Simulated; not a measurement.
# Charge state 0 of Ni_Mg in MgH2 (P4_2/mnm)

How does the lattice of MgH2 (P4_2/mnm) respond to Ni_Mg at charge 0, and which states lie at the filling edge? The model is a cell of 72 host atoms with 1 Mg taken out and 1 Ni put in.

Calculated with an electronic-structure code; plane-wave PAW DFT, PBEsol; relaxation and single points of a defect supercell.

## 1. Set-up

The cell holds 72 atoms: 23 Mg, 48 H and 1 Ni. Its edges and angles: a = 8.954 Å, b = 8.954 Å, c = 9.023 Å, α = 90.0°, β = 90.0°, γ = 90.0°. It derives from MgH2 (space group P4_2/mnm). Nearest the centre at fractional (0.500, 0.500, 0.667): Ni68 at 0.00 Å, H15 at 1.93 Å, H71 at 1.93 Å, H28 at 1.95 Å, H48 at 1.95 Å, H34 at 1.95 Å, H54 at 1.95 Å, Mg62 at 3.01 Å.

Known beforehand: the electronic dielectric constant, (4.16, 4.16, 4.21), and the static one, (11.89, 11.89, 8.50), from a response run on this crystal (DFPT, PBEsol) at that run's own cell.

The cell's shortest repeat is 9.0 Å.

The run is spin-polarised, with the moment locked to 2 μB.

## 2. Relaxation, PBEsol

Each atom starts 0.05 Å or so off its site in a random direction: a symmetric start keeps its symmetry, and would miss off-centre moves and Jahn–Teller distortions. Forces are taken at one point at (¼, ¼, ¼). The moment is locked at 2 μB to get this spin state; other moments, where tried, are runs of their own.

File q0_M2.relax/input.yaml:

```yaml
crystal:
  lattice:
    - [8.95437031, 0.0, 0.0]
    - [0.0, 8.95437031, 0.0]
    - [0.0, 0.0, 9.0232221]
  atoms:
    - { symbol: Mg, position: [0.25, 0.25, 0.16666667] }
    - { symbol: Mg, position: [0.0, 0.0, 0.0] }
    - { symbol: H, position: [0.34777188, 0.34777188, 0.0] }
    - { symbol: H, position: [0.40222812, 0.09777188, 0.16666667] }
    - { symbol: H, position: [0.15222812, 0.15222812, 0.0] }
    - { symbol: H, position: [0.09777188, 0.40222812, 0.16666667] }
    - { symbol: Mg, position: [0.25, 0.25, 0.5] }
    - { symbol: Mg, position: [0.0, 0.0, 0.33333333] }
    - { symbol: H, position: [0.34777188, 0.34777188, 0.33333333] }
    - { symbol: H, position: [0.40222812, 0.09777188, 0.5] }
    - { symbol: H, position: [0.15222812, 0.15222812, 0.33333333] }
    - { symbol: H, position: [0.09777188, 0.40222812, 0.5] }
    - { symbol: Mg, position: [0.25, 0.25, 0.83333333] }
    - { symbol: Mg, position: [0.0, 0.0, 0.66666667] }
    - { symbol: H, position: [0.34777188, 0.34777188, 0.66666667] }
    - { symbol: H, position: [0.40222812, 0.09777188, 0.83333333] }
    - { symbol: H, position: [0.15222812, 0.15222812, 0.66666667] }
    - { symbol: H, position: [0.09777188, 0.40222812, 0.83333333] }
    - { symbol: Mg, position: [0.25, 0.75, 0.16666667] }
    - { symbol: Mg, position: [0.0, 0.5, 0.0] }
    - { symbol: H, position: [0.34777188, 0.84777188, 0.0] }
    - { symbol: H, position: [0.40222812, 0.59777188, 0.16666667] }
    - { symbol: H, position: [0.15222812, 0.65222812, 0.0] }
    - { symbol: H, position: [0.09777188, 0.90222812, 0.16666667] }
    - { symbol: Mg, position: [0.25, 0.75, 0.5] }
    - { symbol: Mg, position: [0.0, 0.5, 0.33333333] }
    - { symbol: H, position: [0.34777188, 0.84777188, 0.33333333] }
    - { symbol: H, position: [0.40222812, 0.59777188, 0.5] }
    - { symbol: H, position: [0.15222812, 0.65222812, 0.33333333] }
    - { symbol: H, position: [0.09777188, 0.90222812, 0.5] }
    - { symbol: Mg, position: [0.25, 0.75, 0.83333333] }
    - { symbol: Mg, position: [0.0, 0.5, 0.66666667] }
    - { symbol: H, position: [0.34777188, 0.84777188, 0.66666667] }
    - { symbol: H, position: [0.40222812, 0.59777188, 0.83333333] }
    - { symbol: H, position: [0.15222812, 0.65222812, 0.66666667] }
    - { symbol: H, position: [0.09777188, 0.90222812, 0.83333333] }
    - { symbol: Mg, position: [0.75, 0.25, 0.16666667] }
    - { symbol: Mg, position: [0.5, 0.0, 0.0] }
    - { symbol: H, position: [0.84777188, 0.34777188, 0.0] }
    - { symbol: H, position: [0.90222812, 0.09777188, 0.16666667] }
    - { symbol: H, position: [0.65222812, 0.15222812, 0.0] }
    - { symbol: H, position: [0.59777188, 0.40222812, 0.16666667] }
    - { symbol: Mg, position: [0.75, 0.25, 0.5] }
    - { symbol: Mg, position: [0.5, 0.0, 0.33333333] }
    - { symbol: H, position: [0.84777188, 0.34777188, 0.33333333] }
    - { symbol: H, position: [0.90222812, 0.09777188, 0.5] }
    - { symbol: H, position: [0.65222812, 0.15222812, 0.33333333] }
    - { symbol: H, position: [0.59777188, 0.40222812, 0.5] }
    - { symbol: Mg, position: [0.75, 0.25, 0.83333333] }
    - { symbol: Mg, position: [0.5, 0.0, 0.66666667] }
    - { symbol: H, position: [0.84777188, 0.34777188, 0.66666667] }
    - { symbol: H, position: [0.90222812, 0.09777188, 0.83333333] }
    - { symbol: H, position: [0.65222812, 0.15222812, 0.66666667] }
    - { symbol: H, position: [0.59777188, 0.40222812, 0.83333333] }
    - { symbol: Mg, position: [0.75, 0.75, 0.16666667] }
    - { symbol: Mg, position: [0.5, 0.5, 0.0] }
    - { symbol: H, position: [0.84777188, 0.84777188, 0.0] }
    - { symbol: H, position: [0.90222812, 0.59777188, 0.16666667] }
    - { symbol: H, position: [0.65222812, 0.65222812, 0.0] }
    - { symbol: H, position: [0.59777188, 0.90222812, 0.16666667] }
    - { symbol: Mg, position: [0.75, 0.75, 0.5] }
    - { symbol: Mg, position: [0.5, 0.5, 0.33333333] }
    - { symbol: H, position: [0.84777188, 0.84777188, 0.33333333] }
    - { symbol: H, position: [0.90222812, 0.59777188, 0.5] }
    - { symbol: H, position: [0.65222812, 0.65222812, 0.33333333] }
    - { symbol: H, position: [0.59777188, 0.90222812, 0.5] }
    - { symbol: Mg, position: [0.75, 0.75, 0.83333333] }
    - { symbol: Ni, position: [0.5, 0.5, 0.66666667], spin: 2.0 }
    - { symbol: H, position: [0.84777188, 0.84777188, 0.66666667] }
    - { symbol: H, position: [0.90222812, 0.59777188, 0.83333333] }
    - { symbol: H, position: [0.65222812, 0.65222812, 0.66666667] }
    - { symbol: H, position: [0.59777188, 0.90222812, 0.83333333] }
  host:
    repeats: [2, 2, 3]
    atoms:
      - { symbol: Mg, position: [0.5, 0.5, 0.5] }
      - { symbol: Mg, position: [0.0, 0.0, 0.0] }
      - { symbol: H, position: [0.69554375, 0.69554375, 0.0] }
      - { symbol: H, position: [0.80445625, 0.19554375, 0.5] }
      - { symbol: H, position: [0.30445625, 0.30445625, 0.0] }
      - { symbol: H, position: [0.19554375, 0.80445625, 0.5] }
basis:
  ecutwfc: 420
  xc_grid: 2
hamiltonian:
  xc: pbesol
kpoints:
  mp_grid: { grid: [1, 1, 1], shift: [0.25, 0.25, 0.25] }
magnetization:
  spin_polarized: true
  initial_magnetization: 2
  spin_locking: { lock_magnetization: hard }
scf:
  occupations: { method: fixed }
  max_iter: 80
output:
  forces: true
  charged_corrections:
    epsilon: [4.16, 4.16, 4.21]
    static_epsilon: [11.89, 11.89, 8.5]
    defect_position: [0.5, 0.5, 0.666667]
relax:
  f_tol: 0.02
  max_steps: 80
  random_displacement: { amplitude: 0.05, seed: 9596 }
checkpoint:
  write: "../q0_M2.relax.run"
  compress: false
  write_wavefunctions: true
  write_every: 100000
```

On the command line:

```sh
dft run input.yaml --threads 4 --pin off --max-ram 7536MiB --backend cpu --events-out ev --progress --plain --runs-dir out
```

Numbers of over 12 decimals in the logs are rounded to 6 here.

Log:

```text
[... repeated set-up lines and file paths are left out, and long positions are rounded to six places ...]
Engine: dft, aarch64-unknown-linux-gnu
Pseudopotentials: kind: paw
Pseudopotential: Mg, paw, valence charge 10, recommended cutoff 420 eV (normal), Mg.paw
Pseudopotential: H, paw, valence charge 1, recommended cutoff 420 eV (normal), H.paw
Pseudopotential: Ni, paw, valence charge 18, recommended cutoff 420 eV (normal), Ni.paw
Functional definition: PBEsol
  exchange = pbesol_x
  correlation = pbesol_c
Crystal: 72 atoms, lattice volume = 723.489 Å³
Basis set: ecut = 420 eV, 14111 PW (Γ), exchange–correlation on 120×120×128 points (8 copies of the dense FFT grid, shifted against one another)
Bands: 221, of which v1, the nominal top of the filled ones, is band 148 counted from 1 (147 counted from 0)
Symmetry: 1 space group operations
k-points: 1
Non-local potential: Mg, projectors of the file, l = 0: 3, l = 1: 2, l = 2: 1
Non-local potential: H, projectors of the file, l = 0: 2, l = 1: 1
Non-local potential: Ni, projectors of the file, l = 0: 3, l = 1: 2, l = 2: 3, l = 3: 1
PAW form: soft (Blöchl's): semilocal exchange-correlation on the pseudo side does not see the compensation charge
PAW frozen core: Mg, regenerated for the run's functional, and the local potential with it (the file was generated under x = pbe(κ = 0.804, μ = 0.219515), c = pbe(β = 0.066725))
PAW frozen core: Ni, regenerated for the run's functional, and the local potential with it (the file was generated under x = pbe(κ = 0.804, μ = 0.219515), c = pbe(β = 0.066725))
PAW one-centre angular grid: Mg, 110 points (default); XC on 64 Gauss nodes
PAW one-centre angular grid: H, 110 points (default); XC on 64 Gauss nodes
PAW one-centre angular grid: Ni, 590 points (default); XC on 64 Gauss nodes
Initial density: superposition of atomic densities (chi_scale 0.1, normalization cell, long waves kept (reshape's long-wave potential 0.40 eV rms))
Starting moments: Σ|m| = 2 μB on 1 of 72 sites
Initial wavefunctions: pseudopotential atomic-orbital guess
Functional: x = pbesol(κ = 0.804, μ = 0.123457), c = pbesol(β = 0.046)
SCF iter   1: F=—  HF=-50569.122328 eV  |F-HF|=—  |Δ(HF+E_count)|=         —  Δρ=1.19e-1 (↑1.19e-1 ↓1.19e-1)  dr2=4.81e2  dr2_m=2.19e-1  M=2.000 μB ∫|m|=3.441 μB  β_m=0.30  ethr=3.10e-3  ⟨swp⟩=4.5  Hψ=1237  notcnv=0  defer=136
preconditioner: auto → Resta (q_TF=auto, 2.351 Å⁻¹)  ε∞=2.8  [insulator: Δε(μ)=0.038 eV  Ē_g=10.580 eV  n_scr=170 (ndim 8)  ℏωp=14.1 eV  f_vac=0.000  ε∞_Penn≈2.8]
spin=Collinear: Resta preconditioning applied to the charge; magnetization (m = ρ↑ − ρ↓) channel mixes plain (no charge-response kernel on spin).
SCF iter   2: F=—  HF=-50605.785542 eV  |F-HF|=—  |Δ(HF+E_count)|=    3.67e1  Δρ=1.26e-1 (↑6.37e-2 ↓1.26e-1)  dr2=2.14e2  dr2_m=7.61e0  M=2.000 μB ∫|m|=2.104 μB  β_m=0.24  ethr=3.10e-3  ⟨swp⟩=5.0  Hψ=1312  notcnv=0  defer=141
SCF iter   3: F=—  HF=-50560.566517 eV  |F-HF|=—  |Δ(HF+E_count)|=    4.52e1  Δρ=8.68e-2 (↑3.75e-2 ↓8.68e-2)  dr2=9.81e1  dr2_m=5.20e0  M=2.000 μB ∫|m|=2.012 μB  β_m=0.23  ethr=3.10e-3  ⟨swp⟩=4.0  Hψ=948  notcnv=0  defer=142
SCF iter   4: F=—  HF=-50548.416835 eV  |F-HF|=—  |Δ(HF+E_count)|=    1.21e1  Δρ=3.90e-2 (↑2.54e-2 ↓3.90e-2)  dr2=2.40e1  dr2_m=7.35e-1  M=2.000 μB ∫|m|=2.046 μB  β_m=0.45  ethr=3.10e-3  ⟨swp⟩=4.5  Hψ=775  notcnv=0  defer=141
SCF iter   5: F=—  HF=-50579.624297 eV  |F-HF|=—  |Δ(HF+E_count)|=    3.12e1  Δρ=1.78e-1 (↑1.78e-1 ↓1.35e-1)  dr2=8.61e2  dr2_m=3.52e0  M=2.000 μB ∫|m|=2.056 μB  β_m=0.24  ethr=3.10e-3  ⟨swp⟩=7.0  Hψ=1306  notcnv=0  defer=134  recentre
SCF iter   6: F=—  HF=-50548.296305 eV  |F-HF|=—  |Δ(HF+E_count)|=    3.13e1  Δρ=7.24e-2 (↑4.58e-2 ↓7.24e-2)  dr2=9.75e1  dr2_m=1.29e0  M=2.000 μB ∫|m|=2.197 μB  β_m=0.26  ethr=3.10e-3  ⟨swp⟩=4.0  Hψ=629  notcnv=0  defer=136
SCF iter   7: F=—  HF=-50545.588732 eV  |F-HF|=—  |Δ(HF+E_count)|=    2.71e0  Δρ=5.31e-2 (↑1.75e-2 ↓5.31e-2)  dr2=3.23e1  dr2_m=2.19e0  M=2.000 μB ∫|m|=2.181 μB  β_m=0.63  ethr=3.10e-3  ⟨swp⟩=2.0  Hψ=476  notcnv=0  defer=134
SCF iter   8: F=—  HF=-50543.445623 eV  |F-HF|=—  |Δ(HF+E_count)|=    2.14e0  Δρ=2.59e-2 (↑4.04e-3 ↓2.59e-2)  dr2=3.37e0  dr2_m=1.22e0  M=2.000 μB ∫|m|=2.133 μB  β_m=0.67  ethr=3.10e-3  ⟨swp⟩=2.0  Hψ=473  notcnv=0  defer=139
SCF iter   9: F=—  HF=-50543.238871 eV  |F-HF|=—  |Δ(HF+E_count)|=   2.07e-1  Δρ=8.94e-3 (↑8.94e-3 ↓3.67e-3)  dr2=8.78e-1  dr2_m=1.83e-1  M=2.000 μB ∫|m|=2.100 μB  β_m=0.83  ethr=1.14e-3  ⟨swp⟩=3.5  Hψ=517  notcnv=0  defer=140
SCF iter  10: F=—  HF=-50543.400577 eV  |F-HF|=—  |Δ(HF+E_count)|=   1.62e-1  Δρ=1.05e-2 (↑1.05e-2 ↓7.60e-3)  dr2=2.76e0  dr2_m=3.63e-2  M=2.000 μB ∫|m|=2.096 μB  β_m=0.92  ethr=2.97e-4  ⟨swp⟩=3.0  Hψ=504  notcnv=0  defer=141  recentre
SCF iter  11: F=—  HF=-50543.178386 eV  |F-HF|=—  |Δ(HF+E_count)|=   2.22e-1  Δρ=8.52e-3 (↑8.52e-3 ↓2.87e-3)  dr2=5.73e-1  dr2_m=1.77e-1  M=2.000 μB ∫|m|=2.126 μB  β_m=0.69  ethr=2.97e-4  ⟨swp⟩=3.5  Hψ=379  notcnv=0  defer=142
SCF iter  12: F=—  HF=-50543.220644 eV  |F-HF|=—  |Δ(HF+E_count)|=   4.23e-2  Δρ=8.12e-3 (↑8.12e-3 ↓2.08e-3)  dr2=8.41e-1  dr2_m=9.74e-2  M=2.000 μB ∫|m|=2.137 μB  β_m=0.84  ethr=1.93e-4  ⟨swp⟩=2.0  Hψ=460  notcnv=0  defer=142
SCF iter  13: F=—  HF=-50543.180508 eV  |F-HF|=—  |Δ(HF+E_count)|=   4.01e-2  Δρ=7.19e-3 (↑7.19e-3 ↓2.25e-3)  dr2=4.85e-1  dr2_m=8.33e-2  M=2.000 μB ∫|m|=2.148 μB  β_m=0.24  ethr=1.93e-4  ⟨swp⟩=3.0  Hψ=317  notcnv=0  defer=142
SCF iter  14: F=—  HF=-50543.164152 eV  |F-HF|=—  |Δ(HF+E_count)|=   1.64e-2  Δρ=4.82e-3 (↑4.82e-3 ↓2.98e-3)  dr2=1.16e-1  dr2_m=8.03e-2  M=2.000 μB ∫|m|=2.145 μB  β_m=0.37  ethr=1.64e-4  ⟨swp⟩=3.5  Hψ=334  notcnv=0  defer=142
SCF iter  15: F=—  HF=-50543.180882 eV  |F-HF|=—  |Δ(HF+E_count)|=   1.67e-2  Δρ=4.22e-3 (↑1.07e-3 ↓4.22e-3)  dr2=8.09e-2  dr2_m=3.73e-2  M=2.000 μB ∫|m|=2.167 μB  β_m=0.78  ethr=3.93e-5  ⟨swp⟩=3.5  Hψ=603  notcnv=0  defer=142
SCF iter  16: F=—  HF=-50543.179650 eV  |F-HF|=—  |Δ(HF+E_count)|=   1.23e-3  Δρ=7.74e-4 (↑3.18e-4 ↓7.74e-4)  dr2=7.02e-3  dr2_m=6.17e-4  M=2.000 μB ∫|m|=2.163 μB  β_m=0.89  ethr=2.73e-5  ⟨swp⟩=3.0  Hψ=461  notcnv=0  defer=142
SCF iter  17: F=—  HF=-50543.179383 eV  |F-HF|=—  |Δ(HF+E_count)|=   2.67e-4  Δρ=1.01e-4 (↑1.01e-4 ↓6.06e-5)  dr2=1.01e-4  dr2_m=1.01e-5  M=2.000 μB ∫|m|=2.158 μB  β_m=0.88  ethr=2.37e-6  ⟨swp⟩=3.0  Hψ=400  notcnv=0  defer=142
SCF iter  18: F=—  HF=-50543.179398 eV  |F-HF|=—  |Δ(HF+E_count)|=   1.52e-5  Δρ=1.36e-4 (↑5.46e-5 ↓1.36e-4)  dr2=1.97e-4  dr2_m=1.21e-5  M=2.000 μB ∫|m|=2.157 μB  β_m=0.88  ethr=3.41e-8  ⟨swp⟩=3.0  Hψ=610  notcnv=0  defer=142
SCF iter  19: F=—  HF=-50543.179381 eV  |F-HF|=—  |Δ(HF+E_count)|=   1.76e-5  Δρ=5.51e-5 (↑2.11e-5 ↓5.51e-5)  dr2=3.29e-5  dr2_m=2.08e-6  M=2.000 μB ∫|m|=2.158 μB  β_m=0.72  ethr=3.41e-8  ⟨swp⟩=3.0  Hψ=608  notcnv=0  defer=142
SCF iter  20: F=-50543.179376 eV  HF=-50543.179377 eV  |F-HF|=9.45e-7  |Δ(HF+E_count)|=   3.24e-6  Δρ=9.58e-6 (↑4.24e-6 ↓9.58e-6)  dr2=1.08e-6  dr2_m=6.00e-8  M=2.000 μB ∫|m|=2.158 μB  ethr=3.38e-9  ⟨swp⟩=2.0  Hψ=1197  notcnv=0
SCF 1 converged in 20 iterations: F = -50543.179376 eV  dr2 = 1.08e-6
  greatest PAW one-centre occupation: 1.002 electrons in one spin orbital (limit 2), on the Ni atom at site 67 (counted from 0), in its partial waves of l = 1
relax step   1: F+E_penalty+E_count = -50543.17937646 eV  Δ(F+E_penalty+E_count) = +0.000e0 eV  max|allowed force component| = 8.721e-1 eV/Å  Δτ_max = 0.0000 Å  (20 SCF iters, dr2 threshold 1.00e-5 eV, accepted)
[... the SCF cycles and remarks between the steps are left out from here to the last step ...]
relax step   2: F+E_penalty+E_count = -50544.46637512 eV  Δ(F+E_penalty+E_count) = -1.287e0 eV  max|allowed force component| = 4.440e-1 eV/Å  Δτ_max = 0.1985 Å  (7 SCF iters, dr2 threshold 4.75e-5 eV, accepted)
relax step   3: F+E_penalty+E_count = -50544.49062528 eV  Δ(F+E_penalty+E_count) = -2.425e-2 eV  max|allowed force component| = 5.357e-1 eV/Å  Δτ_max = 0.1339 Å  (7 SCF iters, dr2 threshold 1.23e-5 eV, accepted)
relax step   4: F+E_penalty+E_count = -50544.67077076 eV  Δ(F+E_penalty+E_count) = -1.801e-1 eV  max|allowed force component| = 2.329e-1 eV/Å  Δτ_max = 0.2000 Å  (6 SCF iters, dr2 threshold 7.44e-5 eV, accepted)
relax step   5: F+E_penalty+E_count = -50544.70350719 eV  Δ(F+E_penalty+E_count) = -3.274e-2 eV  max|allowed force component| = 1.661e-2 eV/Å  Δτ_max = 0.0600 Å  (6 SCF iters, dr2 threshold 1.03e-5 eV, accepted)
iter 1 solved again at ethr=8.02e-10 eV; its pass at ethr=3.10e-3 eV (dr2=2.37e-6 eV) is discarded
SCF iter   1: F=—  HF=-50544.703509 eV  |F-HF|=—  |Δ(HF+E_count)|=         —  Δρ=1.35e-5 (↑7.90e-6 ↓1.35e-5)  dr2=2.38e-6  dr2_m=7.53e-8  M=2.000 μB ∫|m|=2.176 μB  β_m=0.30  ethr=8.02e-10  ⟨swp⟩=1.0  Hψ=1018  notcnv=0  defer=134
SCF iter   2: F=—  HF=-50544.703509 eV  |F-HF|=—  |Δ(HF+E_count)|=   2.39e-8  Δρ=1.13e-5 (↑6.38e-6 ↓1.13e-5)  dr2=1.76e-6  dr2_m=5.57e-8  M=2.000 μB ∫|m|=2.176 μB  β_m=0.24  ethr=8.02e-10  ⟨swp⟩=2.0  Hψ=604  notcnv=0  defer=134
SCF iter   3: F=—  HF=-50544.703509 eV  |F-HF|=—  |Δ(HF+E_count)|=   1.75e-7  Δρ=2.47e-6 (↑2.17e-6 ↓2.47e-6)  dr2=1.09e-7  dr2_m=7.13e-9  M=2.000 μB ∫|m|=2.176 μB  β_m=0.62  ethr=5.94e-10  ⟨swp⟩=2.0  Hψ=556  notcnv=0  defer=134
SCF iter   4: F=-50544.703509 eV  HF=-50544.703509 eV  |F-HF|=1.67e-10  |Δ(HF+E_count)|=   6.94e-8  Δρ=2.17e-7 (↑1.61e-7 ↓2.17e-7)  dr2=9.39e-10  dr2_m=6.16e-11  M=2.000 μB ∫|m|=2.176 μB  ethr=3.38e-11  ⟨swp⟩=3.0  Hψ=1042  notcnv=0
SCF 6 converged in 4 iterations: F = -50544.703509 eV  dr2 = 9.39e-10
relax step   6: F+E_penalty+E_count = -50544.70350918 eV  Δ(F+E_penalty+E_count) = -1.997e-6 eV  max|allowed force component| = 1.661e-2 eV/Å  Δτ_max = 0.0000 Å  (4 SCF iters, accepted)
NSCF: frozen V_eff on 1 k-points
the band table was solved once a step of the walk had ended and its energy, with any forces and stress, was formed, with the checks that follow a solve (2099 applications of the Hamiltonian). They found nothing against the state; [...]
SCF converged after 4 iterations
Magnetization: 2.0000 μB (149.0000 up, 147.0000 down)
Absolute magnetization: 2.1762 μB (∫|ρ↑−ρ↓|, with the PAW one-centre terms)
Spin contamination: 0.0079 ħ² per cell (⟨S²⟩ above its minimum at these occupations)
Per-site moments (μB) at R_I (Å): [(0.000116503, 0.796184), (0.000156338, 0.801472), (-0.000176532, 0.786338), [... 69 left out ...]
Free energy (F): -50544.703509 eV
Harris-Foulkes:  -50544.703509 eV  (|F-HF|=1.67e-10)
Internal energy: -50544.703509 eV  (E = F + TS)
E sigma→0 (E₀):  -50544.703509 eV
Fermi energy:    3.664072 (↑ 3.664072, ↓ 2.386219) eV
--- Per-component energies (eV) ---
  E_band       = -9117.455630
  E_kinetic    = 2679.858958
  E_local      = -45198.937291  (includes V_loc(G=0)·N_el)
  E_nonlocal   = 2905.247341
  E_hartree    = 16589.271339
  E_xc         = -1172.961299
  E_vxc        = -1524.047305  (∫ρ·V_xc dr)
  E_paw        = -8080.576226  (= ΣΔE_a)
  E_vpaw       = -1158.060046  (= ΣTr[D̂ρ^β])
  E_aug_tail   = -0.059422  (compensation charges beyond the density's cutoff)
  E_ewald      = -18268.098029
  E_core_change = 1.551121  (= ΣΔE_core)
  E_smearing   = -0.000000  (= −TS)
  E_closure    = 0.000000  (closes the sum)
  Σ components = -50544.703509   (vs F -50544.703509, Δ=0.00e0)
--- Forces (eV/Å), atoms counted from 1 ---
  atom   1  Mg    -0.00321688    -0.00476392    -0.00220019
  atom   2  Mg    -0.00099095    -0.00017452     0.01254568
  [... 12 atoms left out ...]
  atom  15  H      0.00453102     0.00417509     0.00018832
  [... 12 atoms left out ...]
  atom  28  H     -0.00887607     0.01064697    -0.00401282
  [... 5 atoms left out ...]
  atom  34  H     -0.01598960     0.01461617    -0.00387140
  [... 13 atoms left out ...]
  atom  48  H      0.01097906    -0.01088383     0.00192650
  [... 4 atoms left out ...]
  atom  53  H      0.00317731     0.00446114     0.00069325
  atom  54  H      0.01230608    -0.01205528     0.00474846
  [... 1 atom left out ...]
  atom  56  Mg     0.00099679     0.00033598     0.00790429
  [... 5 atoms left out ...]
  atom  62  Mg    -0.00151220     0.00228508    -0.00525598
  [... 5 atoms left out ...]
  atom  68  Ni    -0.00711323     0.00561594    -0.00024336
  [... 2 atoms left out ...]
  atom  71  H     -0.00507453    -0.00465783    -0.00183967
  [... 1 atom left out ...]
  max |Σ_I F_I| component: 7.41e-6 eV/Å
--- Band table (eV) ---
  k-point 0 ↑: bands = ["-100.0748", "-71.3738", "-71.3728", "-71.2839", [... 213 left out ...] "13.0036", "13.0505", "13.0715", "13.1538"]
  k-point 0 ↓: bands = ["-98.7044", "-71.3669", "-71.3659", "-71.2777", [... 213 left out ...] "13.0431", "13.0810", "13.1083", "13.1911"]
--- Relaxed structure (6 steps of the walk, 6 accepted, 0 SCFs on fresh bases) ---
  F+E_penalty+E_count = -50544.70350918 eV   max|allowed force component| = 1.661e-2 eV/Å
  atoms:
    - { symbol: Mg, position: [0.250101, 0.249670, 0.166892] }
    - { symbol: Mg, position: [0.000405, -0.000129, -0.000760] }
    [... 12 atoms left out ...]
    - { symbol: H, position: [0.366924, 0.366389, 0.667162] }
    [... 12 atoms left out ...]
    - { symbol: H, position: [0.410439, 0.589812, 0.529770] }
    [... 5 atoms left out ...]
    - { symbol: H, position: [0.410837, 0.589590, 0.804588] }
    [... 13 atoms left out ...]
    - { symbol: H, position: [0.590126, 0.410239, 0.529344] }
    [... 4 atoms left out ...]
    - { symbol: H, position: [0.658538, 0.144192, 0.666924] }
    - { symbol: H, position: [0.590248, 0.409970, 0.804350] }
    [... 1 atom left out ...]
    - { symbol: Mg, position: [0.500465, 0.499880, -0.008615] }
    [... 5 atoms left out ...]
    - { symbol: Mg, position: [0.500237, 0.500013, 0.342554] }
    [... 5 atoms left out ...]
    - { symbol: Ni, position: [0.500508, 0.499837, 0.666999] }
    [... 2 atoms left out ...]
    - { symbol: H, position: [0.634045, 0.633328, 0.667028] }
    [... 1 atom left out ...]
```

Elapsed: 2.5 min, on 4 threads of Arm Neoverse N1, shared host; peak memory 1.9 GiB; 9.6 min of CPU time.

(Continued in part 2 of 3.)

[Logs are printed without paths, hosts, clocks, repeated set-up lines and the standing remarks that a program may print on its own settings, such as how far it seeks lower states.]

[Hosts, paths, dates, database ids (printed as entryN), source tags and the programs' standing remarks are cut or masked in the printed files.]

[A defect's name tells the site on which it was built; relaxed atoms can leave that site.]

[For some hosts the program warned that the k-mesh of the response run may be too coarse for force constants and the static dielectric constant; such warnings are not shown here.]
